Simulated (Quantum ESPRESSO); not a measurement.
# The states of the two spins in Mn2N, part 2 of 2

Wanted: the exchange-split electronic structure of Mn2N.

Quantum ESPRESSO 7.5; PBEsol with U = 4 eV on Mn d (ortho-atomic projectors); plane waves with GBRV 1.5 PBEsol potentials, no spin-orbit coupling.

So far: Set-up; Ground-state run.

**3. Projected density of states**

Level of this step: PBEsol with U = 4 eV on Mn d (ortho-atomic projectors); plane waves with GBRV 1.5 PBEsol potentials, no spin-orbit coupling, projections on orthogonalised atomic orbitals (Quantum ESPRESSO).

projwfc.in

```
&PROJWFC
  prefix = 'pwscf'
  outdir = './tmp'
  filpdos = 'pdos'
  ngauss = 0
  degauss = 0.01
  DeltaE = 0.05
  Emin = 8.94
  Emax = 22.94
/
```

Started as:

```sh
$ OMP_NUM_THREADS=1 mpirun -n 4 projwfc.x -nk 4 -in projwfc.in > projwfc.out
```

Output:

```text
[banner, memory and clock lines left out]
Program PROJWFC v.7.5 starts

     [... lines left out ...]
     IMPORTANT: XC functional enforced from input :
     Exchange-correlation= PBESOL
                           (   1   4  10   8   0   0   0)
     Any further DFT definition will be discarded
     Please, verify this is what you really want

     G-vector sticks info

     Check: negative core charge=   -0.000067

     Gaussian broadening (read from input): ngauss,degauss=   0    0.010000

     Calling projwave ....

  Problem Sizes
  natomwfc =          120
  nbnd     =           91
  nkstot   =           72
  npwx     =         3488
  nkb      =          176

     Atomic states used for projection
     (read from pseudopotential files):

     state #   1: atom   1 (Mn1), wfc  1 (l=0 m= 1)
     state #   2: atom   1 (Mn1), wfc  2 (l=1 m= 1)
     state #   3: atom   1 (Mn1), wfc  2 (l=1 m= 2)
     state #   4: atom   1 (Mn1), wfc  2 (l=1 m= 3)
     state #   5: atom   1 (Mn1), wfc  3 (l=0 m= 1)
     state #   6: atom   1 (Mn1), wfc  4 (l=2 m= 1)
     state #   7: atom   1 (Mn1), wfc  4 (l=2 m= 2)
     state #   8: atom   1 (Mn1), wfc  4 (l=2 m= 3)
     state #   9: atom   1 (Mn1), wfc  4 (l=2 m= 4)
     state #  10: atom   1 (Mn1), wfc  4 (l=2 m= 5)
     state #  11: atom   1 (Mn1), wfc  5 (l=1 m= 1)
     state #  12: atom   1 (Mn1), wfc  5 (l=1 m= 2)
     state #  13: atom   1 (Mn1), wfc  5 (l=1 m= 3)
     state #  14: atom   2 (Mn2), wfc  1 (l=0 m= 1)
     state #  15: atom   2 (Mn2), wfc  2 (l=1 m= 1)
     state #  16: atom   2 (Mn2), wfc  2 (l=1 m= 2)
     state #  17: atom   2 (Mn2), wfc  2 (l=1 m= 3)
     state #  18: atom   2 (Mn2), wfc  3 (l=0 m= 1)
     state #  19: atom   2 (Mn2), wfc  4 (l=2 m= 1)
     state #  20: atom   2 (Mn2), wfc  4 (l=2 m= 2)
     state #  21: atom   2 (Mn2), wfc  4 (l=2 m= 3)
     state #  22: atom   2 (Mn2), wfc  4 (l=2 m= 4)
     state #  23: atom   2 (Mn2), wfc  4 (l=2 m= 5)
     state #  24: atom   2 (Mn2), wfc  5 (l=1 m= 1)
[...]
state #  89: atom   7 (Mn2), wfc  5 (l=1 m= 1)
     state #  90: atom   7 (Mn2), wfc  5 (l=1 m= 2)
     state #  91: atom   7 (Mn2), wfc  5 (l=1 m= 3)
     state #  92: atom   8 (Mn1), wfc  1 (l=0 m= 1)
     state #  93: atom   8 (Mn1), wfc  2 (l=1 m= 1)
     state #  94: atom   8 (Mn1), wfc  2 (l=1 m= 2)
     state #  95: atom   8 (Mn1), wfc  2 (l=1 m= 3)
     state #  96: atom   8 (Mn1), wfc  3 (l=0 m= 1)
     state #  97: atom   8 (Mn1), wfc  4 (l=2 m= 1)
     state #  98: atom   8 (Mn1), wfc  4 (l=2 m= 2)
     state #  99: atom   8 (Mn1), wfc  4 (l=2 m= 3)
     state # 100: atom   8 (Mn1), wfc  4 (l=2 m= 4)
     state # 101: atom   8 (Mn1), wfc  4 (l=2 m= 5)
     state # 102: atom   8 (Mn1), wfc  5 (l=1 m= 1)
     state # 103: atom   8 (Mn1), wfc  5 (l=1 m= 2)
     state # 104: atom   8 (Mn1), wfc  5 (l=1 m= 3)
     state # 105: atom   9 (N  ), wfc  1 (l=0 m= 1)
     state # 106: atom   9 (N  ), wfc  2 (l=1 m= 1)
     state # 107: atom   9 (N  ), wfc  2 (l=1 m= 2)
     state # 108: atom   9 (N  ), wfc  2 (l=1 m= 3)
     state # 109: atom  10 (N  ), wfc  1 (l=0 m= 1)
     state # 110: atom  10 (N  ), wfc  2 (l=1 m= 1)
     state # 111: atom  10 (N  ), wfc  2 (l=1 m= 2)
     state # 112: atom  10 (N  ), wfc  2 (l=1 m= 3)
     state # 113: atom  11 (N  ), wfc  1 (l=0 m= 1)
     state # 114: atom  11 (N  ), wfc  2 (l=1 m= 1)
     state # 115: atom  11 (N  ), wfc  2 (l=1 m= 2)
     state # 116: atom  11 (N  ), wfc  2 (l=1 m= 3)
     state # 117: atom  12 (N  ), wfc  1 (l=0 m= 1)
     state # 118: atom  12 (N  ), wfc  2 (l=1 m= 1)
     state # 119: atom  12 (N  ), wfc  2 (l=1 m= 2)
     state # 120: atom  12 (N  ), wfc  2 (l=1 m= 3)

 [... projections of the bands left out ...]

Lowdin Charges:

     Atom #   1: total charge =  14.8397, s =  2.2761, p =  7.0716, d =  5.4920,
                 spin up      =   9.3806, s =  1.1463,
                 spin up      =   9.3806, p =  3.5654, pz=  1.1826, px=  1.1927, py=  1.1902,
                 spin up      =   9.3806, d =  4.6689, dz2=  0.9510, dxz=  0.9038, dyz=  0.9557, dx2-y2=  0.9469, dxy=  0.9115,
                 spin down    =   5.4591, s =  1.1298,
                 spin down    =   5.4591, p =  3.5062, pz=  1.1685, px=  1.1725, py=  1.1652,
                 spin down    =   5.4591, d =  0.8231, dz2=  0.1203, dxz=  0.2021, dyz=  0.1311, dx2-y2=  0.1016, dxy=  0.2680,
                 polarization =   3.9215, s =  0.0164, p =  0.0592, d =  3.8458,
     Atom #   2: total charge =  14.8397, s =  2.2761, p =  7.0716, d =  5.4920,
                 spin up      =   5.4591, s =  1.1298,
                 spin up      =   5.4591, p =  3.5062, pz=  1.1685, px=  1.1725, py=  1.1652,
                 spin up      =   5.4591, d =  0.8231, dz2=  0.1202, dxz=  0.2021, dyz=  0.1311, dx2-y2=  0.1016, dxy=  0.2680,
                 spin down    =   9.3806, s =  1.1463,
                 spin down    =   9.3806, p =  3.5654, pz=  1.1826, px=  1.1927, py=  1.1902,
                 spin down    =   9.3806, d =  4.6689, dz2=  0.9510, dxz=  0.9038, dyz=  0.9557, dx2-y2=  0.9469, dxy=  0.9115,
                 polarization =  -3.9215, s = -0.0164, p = -0.0592, d = -3.8458,
     Atom #   3: total charge =  14.8057, s =  2.2779, p =  7.1029, d =  5.4249,
                 spin up      =   9.4596, s =  1.1663,
                 spin up      =   9.4596, p =  3.6107, pz=  1.1980, px=  1.2217, py=  1.1910,
                 spin up      =   9.4596, d =  4.6826, dz2=  0.9535, dxz=  0.9178, dyz=  0.9472, dx2-y2=  0.9639, dxy=  0.9002,
                 spin down    =   5.3461, s =  1.1116,
                 spin down    =   5.3461, p =  3.4923, pz=  1.1609, px=  1.1645, py=  1.1669,
                 spin down    =   5.3461, d =  0.7423, dz2=  0.1361, dxz=  0.1785, dyz=  0.1394, dx2-y2=  0.0965, dxy=  0.1918,
                 polarization =   4.1135, s =  0.0547, p =  0.1184, d =  3.9404,
     Atom #   4: total charge =  14.8057, s =  2.2779, p =  7.1029, d =  5.4249,
                 spin up      =   5.3461, s =  1.1116,
                 spin up      =   5.3461, p =  3.4923, pz=  1.1609, px=  1.1645, py=  1.1669,
                 spin up      =   5.3461, d =  0.7423, dz2=  0.1361, dxz=  0.1785, dyz=  0.1394, dx2-y2=  0.0965, dxy=  0.1918,
                 spin down    =   9.4596, s =  1.1663,
                 spin down    =   9.4596, p =  3.6107, pz=  1.1980, px=  1.2217, py=  1.1910,
                 spin down    =   9.4596, d =  4.6826, dz2=  0.9535, dxz=  0.9178, dyz=  0.9472, dx2-y2=  0.9639, dxy=  0.9002,
                 polarization =  -4.1135, s = -0.0547, p = -0.1184, d = -3.9404,
     Atom #   5: total charge =  14.8227, s =  2.2819, p =  7.0913, d =  5.4495,
                 spin up      =   9.3887, s =  1.1552,
                 spin up      =   9.3887, p =  3.5790, pz=  1.1931, px=  1.1980, py=  1.1879,
                 spin up      =   9.3887, d =  4.6545, dz2=  0.9487, dxz=  0.9099, dyz=  0.9386, dx2-y2=  0.9664, dxy=  0.8909,
                 spin down    =   5.4341, s =  1.1267,
                 spin down    =   5.4341, p =  3.5123, pz=  1.1678, px=  1.1741, py=  1.1704,
                 spin down    =   5.4341, d =  0.7951, dz2=  0.1359, dxz=  0.1998, dyz=  0.1444, dx2-y2=  0.0851, dxy=  0.2299,
                 polarization =   3.9546, s =  0.0285, p =  0.0667, d =  3.8594,
     Atom #   6: total charge =  14.8227, s =  2.2819, p =  7.0913, d =  5.4495,
                 spin up      =   5.4341, s =  1.1267,
                 spin up      =   5.4341, p =  3.5123, pz=  1.1678, px=  1.1741, py=  1.1704,
                 spin up      =   5.4341, d =  0.7951, dz2=  0.1359, dxz=  0.1998, dyz=  0.1444, dx2-y2=  0.0851, dxy=  0.2299,
                 spin down    =   9.3886, s =  1.1552,
                 spin down    =   9.3886, p =  3.5790, pz=  1.1931, px=  1.1980, py=  1.1879,
                 spin down    =   9.3886, d =  4.6545, dz2=  0.9487, dxz=  0.9099, dyz=  0.9386, dx2-y2=  0
```

It took 5.9 s on 4 MPI ranks of Intel Xeon Platinum 8488C (Sapphire Rapids), shared host; peak memory 0.42 GiB.

The density of states has structure finer than the step of the table below, so its rows give means over 0.5 eV, whole bins alone (the curve runs from -9.00 to 5.05 eV). Peaks (eV: height): up -6.90: 5.53, -5.55: 7.05, -5.05: 6.61, 3.15: 6.92; down -6.90: 5.53, -5.55: 7.05, -5.05: 6.61, 3.15: 6.92; Mn1 d up -6.85: 0.612, -5.55: 1.15, -4.95: 1.21, -3.70: 1.02; Mn1 d down -0.80: 0.323, 3.15: 1.49, 3.70: 1.37, 4.25: 1.23; Mn2 d up -0.80: 0.323, 3.15: 1.49, 3.70: 1.37, 4.25: 1.23.

Gaussian broadening of 0.136 eV on the SCF mesh. Table of density of states by energy, zero at the Fermi level; means over each step; 7 of 8 lines; values in states/eV/cell:

```csv
energy (eV),up,down,Mn1 d up,Mn1 d down,Mn2 d up,Mn2 d down,Mn3 d up = Mn4 d down
-8.5,4.00,4.00,0.275,0.0354,0.0354,0.275,0.341
-8.0,3.88,3.88,0.267,0.0373,0.0373,0.267,0.392
-7.5,4.22,4.22,0.332,0.0376,0.0376,0.332,0.473
-7.0,5.05,5.05,0.534,0.0500,0.0500,0.534,0.732
-6.5,4.76,4.76,0.491,0.0675,0.0675,0.491,0.721
-6.0,3.20,3.20,0.435,0.0348,0.0348,0.435,0.462
-5.5,6.12,6.12,0.970,0.0530,0.0530,0.970,1.25
-5.0,5.94,5.94,1.08,0.0564,0.0564,1.08,1.34
-4.5,4.93,4.93,1.01,0.0475,0.0475,1.01,0.828
-4.0,4.20,4.20,0.818,0.0499,0.0499,0.818,0.736
-3.5,4.49,4.49,0.870,0.0627,0.0627,0.870,0.601
-3.0,3.55,3.55,0.497,0.0688,0.0688,0.497,0.336
-2.5,3.12,3.12,0.428,0.104,0.104,0.428,0.299
-2.0,2.84,2.84,0.466,0.136,0.136,0.466,0.250
-1.5,2.13,2.13,0.312,0.143,0.143,0.312,0.179
-1.0,2.62,2.62,0.281,0.282,0.282,0.281,0.166
-0.5,1.63,1.63,0.0851,0.205,0.205,0.0851,0.0802
0.0,2.24,2.24,0.103,0.236,0.236,0.103,0.0764
0.5,2.23,2.23,0.0518,0.317,0.317,0.0518,0.0646
1.0,2.98,2.98,0.0844,0.436,0.436,0.0844,0.0756
1.5,3.79,3.79,0.0775,0.487,0.487,0.0775,0.0777
2.0,3.95,3.95,0.0579,0.495,0.495,0.0579,0.0651
2.5,4.72,4.72,0.0463,0.655,0.655,0.0463,0.0628
3.0,6.03,6.03,0.0470,1.20,1.20,0.0470,0.0547
3.5,5.94,5.94,0.0450,1.27,1.27,0.0450,0.0354
4.0,4.72,4.72,0.0357,1.10,1.10,0.0357,0.0188
4.5,3.84,3.84,0.0240,0.861,0.861,0.0240,0.0176
```

**4. Results**

| Quantity | Value |
| --- | --- |
| state | antiferromagnetic |
| largest moment in a sphere | 3.34 μB |

**Reading.** Distinct peaks of the density of states (up) stand at -8.45, -6.90, -5.55, -5.05 and 3.15 eV; the one at -5.55 eV is strongest. These are Kohn–Sham states without spin–orbit coupling, on the mesh of the self-consistent run. The moments are opposed on like sites, so the totals of the two spins are equal and the projections on single atoms show the splitting.

[Logs and program files are shortened in this print: banners, set-up blocks, solver, clock and traceback lines can be left out without a mark of their own.]

[Logs are printed without paths, hosts, clocks, repeated set-up lines and the standing remarks that a program may print on its own settings, such as how far it seeks lower states.]

[Hosts, paths, dates, database ids (printed as entryN), source tags and the programs' standing remarks are cut or masked in the printed files.]

[Where a cell is said to come from a database of computed structures, the database is the Materials Project.]
